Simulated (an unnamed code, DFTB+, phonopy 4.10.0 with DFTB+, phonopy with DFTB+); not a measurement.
# RbH (Fm-3m): cheap methods against DFT phonons, part 2 of 3

What does a cheap method lose on the vibrations of RbH (Fm-3m)?

unnamed code; DFT LDA, scalar-relativistic, plane waves, PAW (first level; the others are named where they enter).

So far. Step 4 (Relaxing the cell and atoms): Little changed from the start: no atom moved by 0.005 Å and no cell edge by 0.1 %. Step 5 (Tight relaxation): The pressure is down to 3.7e-4 GPa, small enough for phonons.

The database entry behind the starting cell differs from later determinations by our own check (0.1 to 0.3 % short, probably kX units), so it need not match the best structure at ambient conditions.

## Step 6: Reference phonons by linear response

Linear response needs no supercell and no finite shift, so it serves as the reference. The response to a field is asked too, for the Born charges and infrared strengths. Its interpolated bands hold the LO-TO term, so only solved modes are compared with the displaced cells.

Input file input.yaml:

```yaml
crystal:
  lattice:
    - [-2.8931954872, 0.0, 2.8931954872]
    - [0.0, 2.8931954872, 2.8931954872]
    - [-2.8931954872, 2.8931954872, 0.0]
  atoms:
    - { symbol: Rb, position: [0.0, 0.0, 0.0] }
    - { symbol: H, position: [0.5, 0.5, 0.5] }
kpoints:
  mp_grid: { grid: [9, 9, 9] }
hamiltonian:
  xc: lda
scf:
  occupations: { method: fixed }
output:
  eigenvalues: true
phonons:
  method: dfpt
  dielectric: true
  rigid_motions: translations
  qmesh: [3, 3, 3]
  temperatures: { t_max: 1000, t_step: 50 }
  qpath:
    path:
      - [[0.0, 0.0, 0.0], [0.0, 0.5, 0.5], [0.0, 0.625, 0.375]]
      - [[-0.375, 0.375, 0.0], [0.0, 0.0, 0.0], [0.0, 0.5, 0.0], [-0.25, 0.5, 0.25], [0.0, 0.5, 0.5]]
    npoints: 12
```

Command:

```sh
$ dft run input.yaml --threads 2 --pin off --max-ram 5120MiB --backend cpu --events-out ev --progress --plain --runs-dir out
```

Numbers of over 12 decimals in the logs are rounded to 6 here.

What it wrote:

```text
[...]
Crystal: 2 atoms, lattice volume = 48.435 Å³
Basis set: ecut = 420 eV, 941 PW (Γ), exchange–correlation on 60×60×60 points (8 copies of the dense FFT grid, shifted against one another)
Bands: 9, of which v1, the nominal top of the filled ones, is band 5 counted from 1 (4 counted from 0)
Symmetry: 48 space group operations
k-points: 75 of 729 (irreducible under 8 space group operations, time reversal used)
[...]
SCF iter   1: F=—  HF=-3186.799399 eV  |F-HF|=—  |Δ(HF+E_count)|=         —  Δρ=9.40e-3  dr2=4.22e-2  ethr=1.77e-3  ⟨swp⟩=5.5  Hψ=4456  notcnv=0  defer=144
[...]
SCF iter   7: F=-3186.785050 eV  HF=-3186.785050 eV  |F-HF|=1.36e-12  |Δ(HF+E_count)|=  2.82e-10  Δρ=1.62e-7  dr2=5.74e-12  ethr=1.00e-12  ⟨swp⟩=9.8  Hψ=4396  notcnv=0
SCF 1 converged in 7 iterations: F = -3186.785050 eV  dr2 = 5.74e-12
[...]
NSCF: frozen V_eff on 6 k-points
DFPT response loops at Γ: preconditioner auto → none (the input reference at scf.mixing.eps_inf says where Resta's filter doesn't serve); β = 0.50; Broyden in place of MSR1
── the response to a field inside a basis, on 10×10×10 k-points: an SCF that follows is theirs, and a resumed run solves both again ──
Bands: 6, of which v1, the nominal top of the filled ones, is band 5 counted from 1 (4 counted from 0)
k-points: 110 of 1000 (irreducible under 12 space group operations)
[...]
Eigensolver: Dense (110 Hₖ)
SCF iter   1: F=—  HF=-3186.784850 eV  |F-HF|=—  |Δ(HF+E_count)|=         —  Δρ=1.50e-4  dr2=1.81e-6  ethr=1.00e-1
[...]
SCF iter   3: F=-3186.784852 eV  HF=-3186.784852 eV  |F-HF|=1.19e-9  |Δ(HF+E_count)|=   3.64e-7  Δρ=7.29e-6  dr2=7.81e-9  ethr=3.92e-9
SCF 1 converged in 3 iterations: F = -3186.784852 eV  dr2 = 7.81e-9
[...]
SCF converged after 7 iterations
Free energy (F): -3186.785050 eV
[...]
Internal energy: -3186.785050 eV  (E = F + TS)
E sigma→0 (E₀):  -3186.785050 eV
Fermi energy:    2.779200 eV
[...]
--- Band table (eV; the first three rows and the last of 75) ---
[...]
--- Phonons (Γ-DFPT): 2 representative perturbations + reference, on 75 of 729 k-points (Σ response iterations 6) ---
  k mesh reduced under 8 symmetry operations, with k and −k counted as one. Each operation leaves every solved perturbation unchanged. A smaller set is not considered because the run solves the response to a homogeneous field
  ASR residual: 1.096e-4 → 0.000e0 eV/Å²; symmetrization residual: 1.602e-7 eV/Å²
  ASR residual per site (eV/Å²): 1.10e-4 7.66e-5
  Γ frequencies (cm⁻¹): 0.00 0.00 0.00 481.98 481.98 481.98
  ε∞ (high-frequency dielectric tensor):
        3.137785    -0.000000     0.000000
       -0.000000     3.137785    -0.000000
        0.000000    -0.000000     3.137785
  ε⁰ (static dielectric tensor: ions relaxed, cell fixed):
        7.807912     0.000000    -0.000000
        0.000000     7.807912     0.000000
       -0.000000     0.000000     7.807912
  ε⁰ − ε∞ (ionic part):
        4.670127     0.000000    -0.000000
        0.000000     4.670127     0.000000
       -0.000000     0.000000     4.670127
  softest optical mode at Γ: 481.98 cm⁻¹; the repairs (sum rule, projections) moved no ω² at Γ by more than (4.57 cm⁻¹)²
  Born effective charges Z* (e; rows j = field, columns β = displacement):
    site 0:
         1.03145    0.00000   -0.00000
         0.00000    1.03145   -0.00000
         0.00000    0.00000    1.03145
    site 1:
        -1.03145   -0.00000    0.00000
        -0.00000   -1.03145    0.00000
        -0.00000   -0.00000   -1.03145
  Z* charge neutrality: 1.275e-3 e pre-enforcement
  solved inside a basis spanned on kpoints, on 10×10×10 k-points, its susceptibility summed on 14×14×14: ε∞ is read to err by 7.3e-3, Z* by 1.0e-2 e (field_mesh: kpoints solves on kpoints); Z* is corrected for what the basis lacks
  optical modes at Γ without the LO–TO term, one row a degenerate level:
      ω (cm⁻¹)  modes    IR ((D/Å)²/amu)
        481.98      3            73.9120
  optical modes at Γ + LO–TO along q̂ = [1.0000, 0.0000, 0.0000]:
      ω (cm⁻¹)  modes    IR ((D/Å)²/amu)
        481.98      2            49.2747
        760.30      1            24.6373
  optical modes at Γ + LO–TO along q̂ = [0.0000, 1.0000, 0.0000]:
      ω (cm⁻¹)  modes    IR ((D/Å)²/amu)
        481.98      2            49.2747
        760.30      1            24.6373
  optical modes at Γ + LO–TO along q̂ = [0.0000, 0.0000, 1.0000]:
      ω (cm⁻¹)  modes    IR ((D/Å)²/amu)
        481.98      2            49.2747
        760.30      1            24.6373
--- Phonons (arbitrary-q DFPT): 4 irreducible q on the 3×3×3 mesh ---
  q = [0.0000, 0.0000, 0.0000] (star 1, of the zone-centre solve; hermiticity 3.76e-7, symmetrization 8.09e-15): -0.00 -0.00 0.00 481.98 481.98 481.98
  q = [0.0000, 0.0000, 0.3333] (star 8, 2 solved perturbations on 405 of 729 k-point pairs; hermiticity 6.22e-8, symmetrization 3.62e-12): 50.97 50.97 81.85 539.61 539.61 759.68
  q = [0.0000, 0.3333, 0.3333] (star 6, 4 solved perturbations in 720 linear systems a pass and spin channel, the states on 225 of 729 k-point pairs; hermiticity 9.94e-8, symmetrization 4.32e-11): 45.52 45.52 89.21 520.95 520.95 671.18
[...]
sum rule: each row above includes the acoustic sum rule's correction from the zone centre's row sums; it moved no ω² by more than (4.55 cm⁻¹)²
  mesh force constants: q→R imaginary residual 1.34e-16; ASR residual 1.096e-4 → 0.000e0 eV/Å²; symmetrization residual 4.441e-16 eV/Å²
  interpolated dispersion: 75 rows × 6 modes
  density of states and harmonic sums: on the 18×18×18 q-mesh, interpolated from the force constants of a 3×3×3 supercell (with the dipole–dipole term)
  largest difference from the sums on the solved wave vectors: F 2.99e-2 eV, S 3.96e-5 and C_V 9.36e-6 eV/K
  zero-point energy: 0.122769 eV/cell   skipped modes (ω ≤ 0): 3   left out of the sums: 8.57e-5 of the cell's modes: C_V's classical limit lies that fraction below 3 k_B per atom; for a crystal, a wire or a layer, F and S can be off by more, and a phonons.interpolated_qmesh denser along its periods is the remedy for the sampling
```

The job ended after 63 s (2 threads of Intel Xeon Platinum 8259CL at 2.50GHz (Skylake/Cascade Lake), shared host; peak memory 0.72 GiB; 2 min of CPU time).

Worked out from the results:

```yaml
gap_on_the_k_mesh: 2.674 eV
sum_rule_residual_before_enforcement: 1.10e-4 eV/Å²
miss_of_the_charge_sum_rule: 0.001275 e
estimated_error_of_the_dielectric_tensor: 0.007311
estimated_error_of_the_born_charges: 0.01030 e
lowest_frequency_on_the_path: 0 cm⁻¹
share_of_modes_beyond_3i_cm_minus1_on_the_dense_interpolated_mesh: 0
mean_frequency: 330.1 cm⁻¹
debye_temperature_second_moment: 794 K
logarithmic_mean_frequency: 191.7 cm⁻¹
highest_optical_zone_centre_mode_no_lo_to_term: 482.0 cm⁻¹
lowest_optical_zone_centre_mode: 482.0 cm⁻¹
mean_high_frequency_dielectric_constant: 3.138
largest_born_charge_in_size_third_of_the_trace: 1.032 e
```

Frequencies (cm⁻¹) at each irreducible wavevector; negative means imaginary. Frequencies by wavevector:

| q (fractions) | star | mode 1 | mode 2 | mode 3 | mode 4 | mode 5 | mode 6 |
| --- | --- | --- | --- | --- | --- | --- | --- |
| 0 0 0 | 1 | 0 | 0 | 0 | 482 | 482 | 482 |
| 0 0 0.3333 | 8 | 50.97 | 50.97 | 81.85 | 539.6 | 539.6 | 759.7 |
| 0 0.3333 0.3333 | 6 | 45.52 | 45.52 | 89.21 | 521 | 521 | 671.2 |
| 0 0.3333 -0.3333 | 12 | 58.49 | 78.66 | 81.18 | 549.6 | 580.5 | 662.4 |

No LO-TO term; unit eigenvectors of the mass-weighted matrix. Modes at Γ, with each element's share of the kinetic energy:

| mode | frequency (cm⁻¹) | symmetry | Rb % | H % |
| --- | --- | --- | --- | --- |
| 1 | 0.0 | T1u | 99 | 1 |
| 2 | 0.0 | T1u | 99 | 1 |
| 3 | 0.0 | T1u | 99 | 1 |
| 4 | 482.0 | T1u | 1 | 99 |
| 5 | 482.0 | T1u | 1 | 99 |
| 6 | 482.0 | T1u | 1 | 99 |

Displacements in mode 5 (482.0 cm⁻¹), the largest set to 1:
```
Rb1  0.00 -0.01 -0.01
H2   0.00  0.82  1.00
```

Transverse modes. Infrared lines, with heights relative to the strongest:

| position (cm⁻¹) | label | IR intensity ((D/Å)²/amu), degenerate modes summed, relative |
| --- | --- | --- |
| 482 | T1u | 100 |

The lowest mode on the 3×3×3 mesh, acoustic ones at Γ apart, lies at 46 cm⁻¹.

## Step 7: Relaxing the cell, DFTB+ GFN1-xTB

A level has its own equilibrium cell, which is sought here; levels that aren't relaxed below take the first one's cell. Extended tight binding keeps a minimal basis and fitted matrix elements, to save cost against DFT; its parameters were fitted to molecules.

This step: GFN1-xTB tight binding, periodic (DFTB+ 25.1).

Input file relax.py:

```python
import os
import numpy as np
from ase.io import read, write
from ase.units import Rydberg
from ase.calculators.dftb import Dftb
from ase.constraints import FixSymmetry
from ase.optimize import BFGS
from ase.filters import FrechetCellFilter

def calculator(label):
    return Dftb(label=label, directory=label, kpts={'size': (8, 8, 8), 'gamma': True}, Hamiltonian_='xTB', Hamiltonian_Method='GFN1-xTB', Hamiltonian_SCCTolerance=1e-8, Hamiltonian_MaxSCCIterations=200, Hamiltonian_Filling='Fermi { Temperature [K] = 300 }', Hamiltonian_Mixer='Broyden { MixingParameter = 0.1 }')

atoms = read('POSCAR')
atoms.set_constraint(FixSymmetry(atoms))
atoms.calc = calculator('relax')
opt = BFGS(FrechetCellFilter(atoms), trajectory='relax.traj')
if not opt.run(fmax=0.002, steps=60):
    raise RuntimeError('relaxation not converged')
print('cell', atoms.cell.cellpar().round(4), 'volume per atom', round(atoms.get_volume() / len(atoms), 4))
atoms.set_constraint()
if not os.environ.get('OMPI_COMM_WORLD_RANK', '0').strip('0'):
    write('POSCAR_relaxed', atoms, format='vasp', direct=True, parallel=False)
```

Input file POSCAR:

```
Rb H 
 1.0000000000000000
    -2.8931954872059666   -0.0000000000000000    2.8931954872059666
     0.0000000000000000    2.8931954872059666    2.8931954872059666
    -2.8931954872059666    2.8931954872059666   -0.0000000000000000
 Rb  H  
   1   1
Direct
  0.0000000000000000  0.0000000000000000 -0.0000000000000000
  0.4999999999999999  0.4999999999999999  0.4999999999999998
```

Command:

```sh
$ OMP_NUM_THREADS=2 python relax.py
```

What it wrote:

```text
[clock times left out]
Step          Energy          fmax
BFGS:    0      -26.065446        1.611761
BFGS:    1      -26.166524        1.246095
BFGS:    2      -26.149311        1.335752
BFGS:    3      -26.241435        0.031021
BFGS:    4      -26.241465        0.006890
BFGS:    5      -26.241468        0.000003
cell [ 3.9705  3.9705  3.9705 60.     60.     60.    ] volume per atom 22.1299
```

The steps of the relaxation:

| step | energy less that of the first step (eV) | volume (Å³) |
| --- | --- | --- |
| 1 | 0.0000 | 48.44 |
| 2 | -0.1011 | 46.79 |
| 3 | -0.0839 | 41.60 |
| 4 | -0.1760 | 44.21 |
| 5 | -0.1760 | 44.27 |
| 6 | -0.1760 | 44.26 |

| conventional cell, symmetrised | before | after | change |
| --- | --- | --- | --- |
| a (Å) | 5.786 | 5.615 | -3.0 % |
| b (Å) | 5.786 | 5.615 | -3.0 % |
| c (Å) | 5.786 | 5.615 | -3.0 % |
| volume (Å³/atom) | 24.22 | 22.13 | -8.6 % |

The relaxed structure:

```xyz
2
Lattice="-2.8075 0.0000 2.8075 0.0000 2.8075 2.8075 -2.8075 2.8075 0.0000" Properties=species:S:1:pos:R:3 pbc="T T T"
Rb    0.0000    0.0000    0.0000
H    -2.8075    2.8075    2.8075
```

Worked out from the results:

- volume per atom: 22.13 Å³

Its volume is 8.6 % below that of the first level.

## Step 8: Forces on displaced supercells, DFTB+ GFN1-xTB (own cell)

Moving one atom of a 3×3×3 supercell by 0.01 Å and reading all forces gives a row of force constants; symmetry keeps the number of cells small.

Input file forces.py:

```python
import os
import numpy as np
from ase.io import read, write
from ase.units import Rydberg
from ase.calculators.dftb import Dftb
from glob import glob

def calculator(label):
    return Dftb(label=label, directory=label, kpts={'size': (3, 3, 3), 'gamma': True}, Hamiltonian_='xTB', Hamiltonian_Method='GFN1-xTB', Hamiltonian_SCCTolerance=1e-8, Hamiltonian_MaxSCCIterations=200, Hamiltonian_Filling='Fermi { Temperature [K] = 300 }', Hamiltonian_Mixer='Broyden { MixingParameter = 0.1 }')

forces = []
for name in sorted(glob('POSCAR-*')):
    atoms = read(name, format='vasp')
    atoms.calc = calculator(name.replace('POSCAR', 'disp'))
    forces.append(atoms.get_forces())
    print(name, 'energy', round(atoms.get_potential_energy(), 6), 'eV  largest force', round(float(abs(forces[-1]).max()), 5), 'eV/A', flush=True)
np.save('forces.npy', np.array(forces))
```

Input file POSCAR:

```
Rb H 
 1.0000000000000000
    -2.8075413999999994    0.0000000000000000    2.8075413999999981
     0.0000000000000000    2.8075413999999945    2.8075413999999967
    -2.8075413999999994    2.8075413999999967    0.0000000000000000
 Rb  H  
   1   1
Direct
 -0.0000000000000000  0.0000000000000000  0.0000000000000000
  0.5000000000000000  0.4999999999999999  0.4999999999999999
```

Input file displace.py:

```python
import phonopy
from phonopy.interface.calculator import read_crystal_structure, write_supercells_with_displacements
cell, info = read_crystal_structure('POSCAR', interface_mode='vasp')
ph = phonopy.Phonopy(cell, supercell_matrix=[3, 3, 3], primitive_matrix='P')
ph.generate_displacements(distance=0.01)
write_supercells_with_displacements('vasp', ph.supercell, ph.supercells_with_displacements)
ph.save('phonopy_disp.yaml')
print(len(ph.supercells_with_displacements), 'displaced supercells of', len(ph.supercell), 'atoms')
```

Command:

```sh
$ python displace.py
$ OMP_NUM_THREADS=2 python forces.py
```

What it wrote:

```text
POSCAR-001 energy -708.519421 eV  largest force 0.07461 eV/A
POSCAR-002 energy -708.519631 eV  largest force 0.04494 eV/A
```

The largest force components lie between 0.045 and 0.075 eV/Å.

## Step 9: Force constants by phonopy, DFTB+ GFN1-xTB (own cell)

Forces over shifts give the constants, symmetry fills in the rest, and the drift of the forces is removed so that the acoustic modes vanish at Γ. Only wavevectors that fit the supercell are exact.

Input file phonons.py:

```python
import numpy as np
import phonopy

ph = phonopy.load('phonopy_disp.yaml', produce_fc=False, is_nac=False)
f = np.load('forces.npy')
ph.forces = f - f.mean(axis=1, keepdims=True)
ph.produce_force_constants()
ph.symmetrize_force_constants()
ph.run_mesh([3, 3, 3], is_gamma_center=True)
m = ph.get_mesh_dict()
for q, w, x in zip(m['qpoints'], m['weights'], m['frequencies']):
    print('q', np.round(q, 4), 'weight', w, 'THz', np.round(x, 3))
ph.run_mesh([15, 15, 15], is_gamma_center=True)
ph.run_thermal_properties(temperatures=[100, 300], cutoff_frequency=0.05)
for t, F, S, C in zip(*ph.thermal_properties.thermal_properties):
    print(f'T {t:.0f} K  F {F:.3f} kJ/mol  S {S:.3f} J/K/mol  Cv {C:.3f} J/K/mol')
```

Command:

```sh
$ python phonons.py
```

What it wrote:

```text
<dir> DeprecationWarning: get_mesh_dict() is deprecated. Use the mesh property to access the Mesh result object; its qpoints, weights, frequencies, eigenvectors, and group_velocities attributes replace the dict keys.
  m = ph.get_mesh_dict()
q [0. 0. 0.] weight 1 THz [-0.    -0.     0.    37.575 37.575 37.575]
q [0.3333 0.     0.    ] weight 8 THz [ 4.119  4.119  6.202 38.333 38.333 44.272]
q [0.3333 0.3333 0.    ] weight 6 THz [ 4.976  4.976  5.842 35.436 38.687 38.687]
q [-0.3333  0.3333  0.    ] weight 12 THz [ 4.058  5.906  6.007 38.898 39.637 40.017]
T 100 K  F 26.239 kJ/mol  S 8.914 J/K/mol  Cv 15.641 J/K/mol
T 300 K  F 21.901 kJ/mol  S 31.948 J/K/mol  Cv 25.473 J/K/mol
```

Worked out from the results:

```yaml
mean_frequency: 738.8 cm⁻¹
debye_temperature_second_moment: 1737 K
logarithmic_mean_frequency: 463.3 cm⁻¹
highest_optical_zone_centre_mode_no_lo_to_term: 1253 cm⁻¹
lowest_optical_zone_centre_mode: 1253 cm⁻¹
lowest_mode_on_the_q_mesh_acoustic_ones_at_the_zone_centre_apart: 135.4 cm⁻¹
zero_point_energy_per_atom: 137.4 meV
heat_capacity_at_300_k: 12.74 J/(mol atoms K)
vibrational_entropy_at_300_k: 16.02 J/(mol atoms K)
```

No LO-TO term; unit eigenvectors of the mass-weighted matrix. The modes at Γ (shares of kinetic energy by element, %):

| mode | frequency (cm⁻¹) | symmetry | Rb % | H % |
| --- | --- | --- | --- | --- |
| 1 | 0.0 | T1u | 99 | 1 |
| 2 | 0.0 | T1u | 99 | 1 |
| 3 | 0.0 | T1u | 99 | 1 |
| 4 | 1253.4 | T1u | 1 | 99 |
| 5 | 1253.4 | T1u | 1 | 99 |
| 6 | 1253.4 | T1u | 1 | 99 |

Frequencies (cm⁻¹) at each irreducible wavevector; negative means imaginary. Frequencies by wavevector:

| q (fractions) | star | mode 1 | mode 2 | mode 3 | mode 4 | mode 5 | mode 6 |
| --- | --- | --- | --- | --- | --- | --- | --- |
| 0 0 0 | 1 | 0 | 0 | 0 | 1253 | 1253 | 1253 |
| 0.3333 0 0 | 8 | 137.4 | 137.4 | 206.9 | 1279 | 1279 | 1477 |
| 0.3333 0.3333 0 | 6 | 166 | 166 | 194.9 | 1182 | 1290 | 1290 |
| -0.3333 0.3333 0 | 12 | 135.4 | 197 | 200.4 | 1297 | 1322 | 1335 |

Phonopy, no LO-TO term. The phonon branches at the labelled points (cm⁻¹):

| point | branch 1 | branch 2 | branch 3 | branch 4 | branch 5 | branch 6 |
| --- | --- | --- | --- | --- | --- | --- |
| Γ | 0 | 0 | 0 | 1253 | 1253 | 1253 |
| halfway | 159 | 159 | 186 | 1198 | 1307 | 1307 |
| X | 148 | 148 | 176 | 1174 | 1244 | 1244 |
| halfway | 146 | 171 | 188 | 1208 | 1256 | 1261 |
| U | 142 | 197 | 201 | 1284 | 1290 | 1291 |
| jump to K | 142 | 197 | 201 | 1284 | 1290 | 1291 |
| halfway | 87 | 163 | 188 | 1232 | 1360 | 1361 |
| Γ | 0 | 0 | 0 | 1253 | 1253 | 1253 |
| halfway | 112 | 112 | 189 | 1260 | 1260 | 1406 |
| L | 157 | 157 | 229 | 1308 | 1308 | 1542 |
| halfway | 155 | 167 | 215 | 1302 | 1308 | 1416 |
| W | 180 | 203 | 203 | 1266 | 1303 | 1303 |
| halfway | 165 | 174 | 196 | 1233 | 1255 | 1281 |
| X | 148 | 148 | 176 | 1174 | 1244 | 1244 |

The phonon branches as a text plot (rows in cm⁻¹):

```
   1510 |                                      ******
   1445 |                                    **      **
   1381 |                   *****          **          *
   1317 |    *****       ****    ***     **    ***************
   1253 |*****    ********   ******************         *********
   1188 |     **********                                      ***
   1124 |
   1060 |
    996 |
    932 |
    867 |
    803 |
    739 |
    675 |
    610 |
    546 |
    482 |
    418 |
    353 |
    289 |
    225 |       **      *****                *****************
    161 |    ***********************     **** *******************
     96 |  ***               ***** **   * ****
     32 |**                       ********
         Γ           X  U|K            Γ         L        W     X
```

(Continued in part 3 of 3.)

[Host names and launcher messages were left out of these logs when they were recorded.]

[Logs are printed without paths, hosts, clocks, repeated set-up lines and the standing remarks that a program may print on its own settings, such as how far it seeks lower states.]

[Hosts, paths, dates, database ids (printed as entryN), source tags and the programs' standing remarks are cut or masked in the printed files.]
